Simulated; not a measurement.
# What other settings do to the phonons of EuS (Fm-3m), part 2 of 4

Which inputs matter for the phonons of EuS (Fm-3m), and which break the run?

DFT PBEsol+U, scalar-relativistic, plane waves, PAW.

So far. Step 2 (Modes at Γ): Before it was imposed, the acoustic sum rule was missed by 1.3e-5 eV/Å² and the charge sum rule by 8.1e-4 e. Small misses are needed for a sound result but don't prove that mesh and cutoff are converged. The lowest optical mode is real, 176 cm⁻¹.

The database entry behind the starting cell differs from later determinations by our own check (0.1 to 0.3 % short, probably kX units), so it need not match the best structure at ambient conditions.

**3. Response at finite wavevector**

Stability and thermal properties need the whole zone. Linear response on a 4×4×4 q mesh gives force constants as far as a supercell of that size would, and the tensors from the zone-centre run are typed in so that the long-range dipole term is interpolated apart.

input.yaml

```yaml
crystal:
  lattice:
    - [0.0, 2.9368372935, 2.9368372935]
    - [2.9368372935, 0.0, 2.9368372935]
    - [2.9368372935, 2.9368372935, 0.0]
  atoms:
    - { symbol: Eu, position: [0.0, 0.0, 0.0], spin: 7.53 }
    - { symbol: S, position: [0.5, 0.5, 0.5] }
kpoints:
  mp_grid: { grid: [12, 12, 12] }
hamiltonian:
  xc: pbesol
  hubbard: { sites: [{ species: Eu, l: f, u_eff: 6.0 }] }
scf:
  occupations: { method: gaussian, width: 0.02 }
  convergence: { dr2_threshold: 1.0e-10 }
output:
  eigenvalues: true
  populations: true
magnetization:
  spin_polarized: true
phonons:
  method: dfpt
  qmesh: [4, 4, 4]
  temperatures: { t_max: 1000, t_step: 50 }
  qpath:
    path:
      - [[0.0, 0.0, 0.0], [0.5, 0.0, 0.5], [0.625, 0.25, 0.625]]
      - [[0.375, 0.375, 0.75], [0.0, 0.0, 0.0], [0.5, 0.5, 0.5], [0.5, 0.25, 0.75], [0.5, 0.0, 0.5]]
    npoints: 10
  non_analytic_term:
    high_frequency_dielectric_tensor: [[7.4248, 0.0, 0.0], [0.0, 7.4248, 0.0], [0.0, 0.0, 7.4248]]
    born_effective_charges:
      - { species: Eu, tensor: [[2.6384, 0.0, 0.0], [0.0, 2.6384, 0.0], [0.0, 0.0, 2.6384]] }
      - { species: S, tensor: [[-2.6384, 0.0, 0.0], [0.0, -2.6384, 0.0], [0.0, 0.0, -2.6384]] }
    source: "zone-centre run at this cell"
```

On the command line:

```sh
> dft run input.yaml --threads 4 --pin off --max-ram 14336MiB --backend cpu --events-out ev --progress --plain --runs-dir out
```

Numbers of over 12 decimals in the logs are rounded to 6 here.

Log:

```text
[...]
Crystal: 2 atoms, lattice volume = 50.661 Å³
Basis set: ecut = 420 eV, 965 PW (Γ), exchange–correlation on 60×60×60 points (8 copies of the dense FFT grid, shifted against one another)
Bands: 22, of which v1, the nominal top of the filled ones, is band 12 counted from 1 (11 counted from 0)
Symmetry: 48 space group operations
[...]
k-points: 72 of 1728
[...]
SCF 1 converged in 6 iterations: F = -9553.443595 eV  dr2 = 1.58e-12
[...]
Bands: 20, of which v1, the nominal top of the filled ones, is band 12 counted from 1 (11 counted from 0)
k-points: 163 of 1728 (irreducible under 8 space group operations, time reversal used)
[...]
SCF iter   3: F=-9553.443595 eV  HF=-9553.443595 eV  |F-HF|=2.00e-11  |Δ(HF+E_count)|=  3.27e-11  Δρ=1.85e-7 (↑1.85e-7 ↓1.84e-7)  dr2=3.43e-13  dr2_m=1.57e-11  M=7.000 μB ∫|m|=7.144 μB  ethr=1.00e-12  ⟨swp⟩=4.9  Hψ=27031  notcnv=0
SCF 2 converged in 3 iterations: F = -9553.443595 eV  dr2 = 3.43e-13
NSCF: frozen V_eff on 72 k-points
[...]
DFPT response loops at q = (0, 0, 0) (fractional): preconditioner auto → none (the input reference at scf.mixing.eps_inf says where Resta's filter doesn't serve); β = 0.30; Anderson in place of MSR1
[...]
SCF converged after 3 iterations
Magnetization: 7.0000 μB (15.0000 up, 8.0000 down)
Absolute magnetization: 7.1442 μB (∫|ρ↑−ρ↓|, with the PAW one-centre terms)
[...]
Per-site moments (μB) at R_I (Å): [(6.843689, 1.211445), (-0.067960, 1.211445)]
Free energy (F): -9553.443595 eV
[...]
Internal energy: -9553.443595 eV  (E = F + TS)
E sigma→0 (E₀):  -9553.443595 eV
Fermi energy:    9.648769 eV
[...]
--- Band table (eV; the first three rows and the last of 326) ---
  k-point 0 ↑: bands = [... 8 lower, 8.1888, 8.4203, 8.4203, 8.4203, 9.4768, 9.4768, 9.4768, 11.7646, ... 4 higher]
  k-point 1 ↑: bands = [... 8 lower, 8.1947, 8.4071, 8.4071, 8.4207, 9.2389, 9.3231, 9.3231, 11.8702, ... 4 higher]
  k-point 2 ↑: bands = [... 8 lower, 8.2102, 8.3732, 8.3732, 8.4217, 8.8716, 9.0064, 9.0064, 11.9970, ... 4 higher]
  k-point 162 ↓: bands = [... 8 lower, 13.1016, 13.1016, 15.2560, 15.9183, 17.1126, 18.6689, 18.6689, 18.9403, ... 4 higher]
Occupation matrices written to <dir>
--- Phonons (Γ-DFPT): 2 representative perturbations + reference (Σ response iterations 18) ---
  ASR residual: 1.262e-5 → 0.000e0 eV/Å²; symmetrization residual: 7.286e-12 eV/Å²
  ASR residual per site (eV/Å²): 1.26e-5 4.22e-6
  Γ frequencies (cm⁻¹): 0.00 0.00 0.00 176.21 176.21 176.21
--- Phonons (arbitrary-q DFPT): 8 irreducible q on the 4×4×4 mesh ---
  q = [0.0000, 0.0000, 0.0000] (star 1, of the zone-centre solve; hermiticity 1.05e-12, symmetrization 2.41e-12): -0.00 0.00 0.00 176.21 176.21 176.21
  q = [0.0000, 0.0000, 0.2500] (star 8, 2 solved perturbations in 936 linear systems a pass and spin channel, the states on 364 of 1728 k-point pairs; hermiticity 5.27e-10, symmetrization 1.09e-12): 60.57 60.57 90.38 190.16 190.16 254.91
[...]
sum rule: each row above includes the acoustic sum rule's correction from the zone centre's row sums; it moved no ω² by more than (0.19 cm⁻¹)²
  mesh force constants: q→R imaginary residual 3.38e-18; ASR residual 1.262e-5 → 0.000e0 eV/Å²; symmetrization residual 3.553e-15 eV/Å²
  interpolated dispersion: 63 rows × 6 modes
  density of states and harmonic sums: on the 20×20×20 q-mesh, interpolated from the force constants of a 4×4×4 supercell (with the dipole–dipole term of supplied tensors)
  largest difference from the sums on the solved wave vectors: F 1.29e-2 eV, S 1.69e-5 and C_V 4.00e-6 eV/K
  zero-point energy: 0.055203 eV/cell   skipped modes (ω ≤ 0): 3   left out of the sums: 6.25e-5 of the cell's modes: C_V's classical limit lies that fraction below 3 k_B per atom; for a crystal, a wire or a layer, F and S can be off by more, and a phonons.interpolated_qmesh denser along its periods is the remedy for the sampling
--- Löwdin populations: 2 sites ---
  site symbol       q [e]    m [muB]
     0     Eu     16.7573     7.0877
     1      S      6.2123    -0.0954
  spilling = 0.001322 (of n_electrons = 23.000000)
```

Elapsed: 6.1 min, on 4 threads of Intel Xeon 6975P-C (Granite Rapids), shared host; peak memory 7.1 GiB.

Numbers from this step:

```
sum-rule residual before enforcement                       : 1.26e-5 eV/Å²
lowest frequency on the path                               : 0 cm⁻¹
highest frequency on the path or at a solved wavevector    : 255.9 cm⁻¹
mean frequency                                             : 148.4 cm⁻¹
Debye temperature (second moment)                          : 301 K
logarithmic mean frequency                                 : 132.3 cm⁻¹
lowest mode on the q mesh (acoustic modes at Γ apart)      : 51.14 cm⁻¹
zero-point energy per atom                                 : 27.6 meV
heat capacity at 300 K                                     : 23.74 J/(mol atoms K)
vibrational entropy at 300 K                               : 36.90 J/(mol atoms K)
edges of the widest gap between branches, on path and mesh : 135.6, 176.2 cm⁻¹
```

Frequencies (cm⁻¹) solved at each irreducible wavevector; negative means imaginary. Frequencies by wavevector, by row:

| q in reciprocal lattice units | star | mode 1 | mode 2 | mode 3 | mode 4 | mode 5 | mode 6 |
| --- | --- | --- | --- | --- | --- | --- | --- |
| 0 0 0 | 1 | 0 | 0 | 0 | 176.2 | 176.2 | 176.2 |
| 0 0 0.25 | 8 | 60.6 | 60.6 | 90.4 | 190.2 | 190.2 | 254.9 |
| 0 0 -0.5 | 4 | 82.8 | 82.8 | 135.6 | 199.8 | 199.8 | 246.8 |
| 0 0.25 0.25 | 6 | 51.1 | 51.1 | 103.2 | 187.2 | 187.2 | 239.5 |
| 0 0.25 -0.5 | 24 | 78 | 87.8 | 112.8 | 195.3 | 205.7 | 230.8 |
| 0 0.25 -0.25 | 12 | 74.2 | 82.6 | 118.8 | 199.1 | 202.1 | 239.2 |
| 0 -0.5 -0.5 | 3 | 70.7 | 70.7 | 102.7 | 189.8 | 189.8 | 219 |
| 0.25 -0.5 -0.25 | 6 | 89.6 | 89.6 | 101.7 | 209.3 | 209.3 | 212.3 |

Symmetry leaves 8 wavevectors to solve. The lowest mode among them, the acoustic zeros apart, lies at q = (0, 0.25, 0.25) and is real, 51.1 cm⁻¹.

**4. Test: a larger cell**

The change under test: a larger cell. A larger cell should soften most modes. Against the base run the input also has a 2×2×2 q mesh, its own field response in place of the typed tensors and a cap on SCF iterations.

input.yaml, the sections that differ from step 3:

```yaml
crystal:
  lattice:
    - [0.0, 3.1130475311, 3.1130475311]
    - [3.1130475311, 0.0, 3.1130475311]
    - [3.1130475311, 3.1130475311, 0.0]
  atoms:
    - { symbol: Eu, position: [0.0, 0.0, 0.0], spin: 7.53 }
    - { symbol: S, position: [0.5, 0.5, 0.5] }
scf:
  occupations: { method: gaussian, width: 0.02 }
  convergence: { dr2_threshold: 1.0e-10 }
  max_iter: 50
phonons:
  method: dfpt
  dielectric: true
  rigid_motions: translations
  qmesh: [2, 2, 2]
  temperatures: { t_max: 1000, t_step: 50 }
  qpath:
    path:
      - [[0.0, 0.0, 0.0], [0.5, 0.0, 0.5], [0.625, 0.25, 0.625]]
      - [[0.375, 0.375, 0.75], [0.0, 0.0, 0.0], [0.5, 0.5, 0.5], [0.5, 0.25, 0.75], [0.5, 0.0, 0.5]]
    npoints: 10
# kpoints, hamiltonian, output, magnetization: as in step 3
```

Log:

```text
[...]
Crystal: 2 atoms, lattice volume = 60.337 Å³
Basis set: ecut = 420 eV, 1243 PW (Γ), exchange–correlation on 60×60×60 points (8 copies of the dense FFT grid, shifted against one another)
Bands: 22, of which v1, the nominal top of the filled ones, is band 12 counted from 1 (11 counted from 0)
Symmetry: 48 space group operations
[...]
k-points: 72 of 1728
[...]
SCF 1 converged in 6 iterations: F = -9553.209575 eV  dr2 = 9.22e-11
[...]
Bands: 20, of which v1, the nominal top of the filled ones, is band 12 counted from 1 (11 counted from 0)
k-points: 163 of 1728 (irreducible under 8 space group operations, time reversal used)
[...]
SCF iter   2: F=-9553.209575 eV  HF=-9553.209575 eV  |F-HF|=1.60e-10  |Δ(HF+E_count)|=   6.26e-8  Δρ=3.52e-7 (↑3.52e-7 ↓3.05e-7)  dr2=5.10e-11  dr2_m=4.53e-11  M=7.000 μB ∫|m|=7.139 μB  ethr=1.00e-12  ⟨swp⟩=8.5  Hψ=33060  notcnv=0
SCF 2 converged in 2 iterations: F = -9553.209575 eV  dr2 = 5.10e-11
[...]
Bands: 16, of which v1, the nominal top of the filled ones, is band 12 counted from 1 (11 counted from 0)
k-points: 182 of 1728 (irreducible under 12 space group operations)
[...]
Eigensolver: Dense (364 Hₖ)
SCF iter   1: F=—  HF=-9553.208339 eV  |F-HF|=—  |Δ(HF+E_count)|=         —  Δρ=5.54e-5 (↑5.54e-5 ↓4.07e-5)  dr2=7.91e-7  dr2_m=3.55e-7  M=7.000 μB ∫|m|=7.139 μB  β_m=0.30  ethr=1.00e-1
[...]
SCF iter   6: F=-9553.208341 eV  HF=-9553.208341 eV  |F-HF|=2.18e-11  |Δ(HF+E_count)|=  1.53e-10  Δρ=2.15e-7 (↑2.15e-7 ↓2.08e-7)  dr2=1.44e-11  dr2_m=7.02e-12  M=7.000 μB ∫|m|=7.139 μB  ethr=1.00e-12
SCF 1 converged in 6 iterations: F = -9553.208341 eV  dr2 = 1.44e-11
[...]
SCF converged after 2 iterations
Magnetization: 7.0000 μB (15.0000 up, 8.0000 down)
Absolute magnetization: 7.1386 μB (∫|ρ↑−ρ↓|, with the PAW one-centre terms)
[...]
Per-site moments (μB) at R_I (Å): [(6.900654, 1.284132), (-0.066359, 1.284132)]
Free energy (F): -9553.209575 eV
[...]
Internal energy: -9553.209575 eV  (E = F + TS)
E sigma→0 (E₀):  -9553.209575 eV
Fermi energy:    7.646248 eV
[...]
--- Band table (eV; the first three rows and the last of 326) ---
  k-point 0 ↑: bands = [... 8 lower, 5.8894, 6.0389, 6.0389, 6.0389, 7.0354, 7.0354, 7.0354, 8.9043, ... 4 higher]
  k-point 1 ↑: bands = [... 8 lower, 5.8942, 6.0313, 6.0313, 6.0392, 6.8127, 6.9251, 6.9251, 9.2234, ... 4 higher]
  k-point 2 ↑: bands = [... 8 lower, 5.9067, 6.0109, 6.0109, 6.0399, 6.4655, 6.6702, 6.6702, 9.7152, ... 4 higher]
  k-point 162 ↓: bands = [... 8 lower, 11.0001, 11.0001, 12.5938, 13.0784, 14.2689, 15.7280, 16.2620, 16.2620, ... 4 higher]
Occupation matrices written to <dir>
[...]
ASR residual: 3.533e-5 → 0.000e0 eV/Å²; symmetrization residual: 8.681e-8 eV/Å²
  ASR residual per site (eV/Å²): 2.94e-5 3.53e-5
  Γ frequencies (cm⁻¹): 0.00 0.00 0.00 108.29 108.29 108.29
  ε∞ (high-frequency dielectric tensor):
        5.633947    -0.000000    -0.000000
       -0.000000     5.633947     0.000000
       -0.000000     0.000000     5.633947
  ε⁰ (static dielectric tensor: ions relaxed, cell fixed):
       22.873865    -0.000000    -0.000000
       -0.000000    22.873865    -0.000000
       -0.000000    -0.000000    22.873865
  ε⁰ − ε∞ (ionic part):
       17.239918    -0.000000    -0.000000
       -0.000000    17.239918    -0.000000
       -0.000000    -0.000000    17.239918
[...]
Born effective charges Z* (e; rows j = field, columns β = displacement):
    site 0:
         2.56182   -0.00000   -0.00000
         0.00000    2.56182    0.00000
         0.00000   -0.00000    2.56182
    site 1:
        -2.56182    0.00000    0.00000
        -0.00000   -2.56182   -0.00000
        -0.00000    0.00000   -2.56182
  Z* charge neutrality: 7.002e-4 e pre-enforcement
[...]
optical modes at Γ without the LO–TO term, one row a degenerate level:
      ω (cm⁻¹)  modes    IR ((D/Å)²/amu)
        108.29      3            17.1574
  optical modes at Γ + LO–TO along q̂ = [1.0000, 0.0000, 0.0000]:
      ω (cm⁻¹)  modes    IR ((D/Å)²/amu)
        108.29      2            11.4383
        218.20      1             5.7191
  optical modes at Γ + LO–TO along q̂ = [0.0000, 1.0000, 0.0000]:
      ω (cm⁻¹)  modes    IR ((D/Å)²/amu)
        108.29      2            11.4383
        218.20      1             5.7191
  optical modes at Γ + LO–TO along q̂ = [0.0000, 0.0000, 1.0000]:
      ω (cm⁻¹)  modes    IR ((D/Å)²/amu)
        108.29      2            11.4383
        218.20      1             5.7191
--- Phonons (arbitrary-q DFPT): 3 irreducible q on the 2×2×2 mesh ---
[...]
interpolated dispersion: 63 rows × 6 modes
[...]
--- Löwdin populations: 2 sites ---
  site symbol       q [e]    m [muB]
     0     Eu     16.5701     7.0781
     1      S      6.3936    -0.0842
  spilling = 0.001581 (of n_electrons = 23.000000)
```

Wall time 2.3 min (4 threads); peak memory 2.8 GiB.

The run finished. A setting was moved off its sound value on purpose, so it serves as a test and not as the result.

The fault put into the input: a cell 6 % too long on each side.

(Continued in part 3 of 4.)

[Logs are printed without paths, hosts, clocks, repeated set-up lines and the standing remarks that a program may print on its own settings, such as how far it seeks lower states.]

[Hosts, paths, dates, database ids (printed as entryN), source tags and the programs' standing remarks are cut or masked in the printed files.]
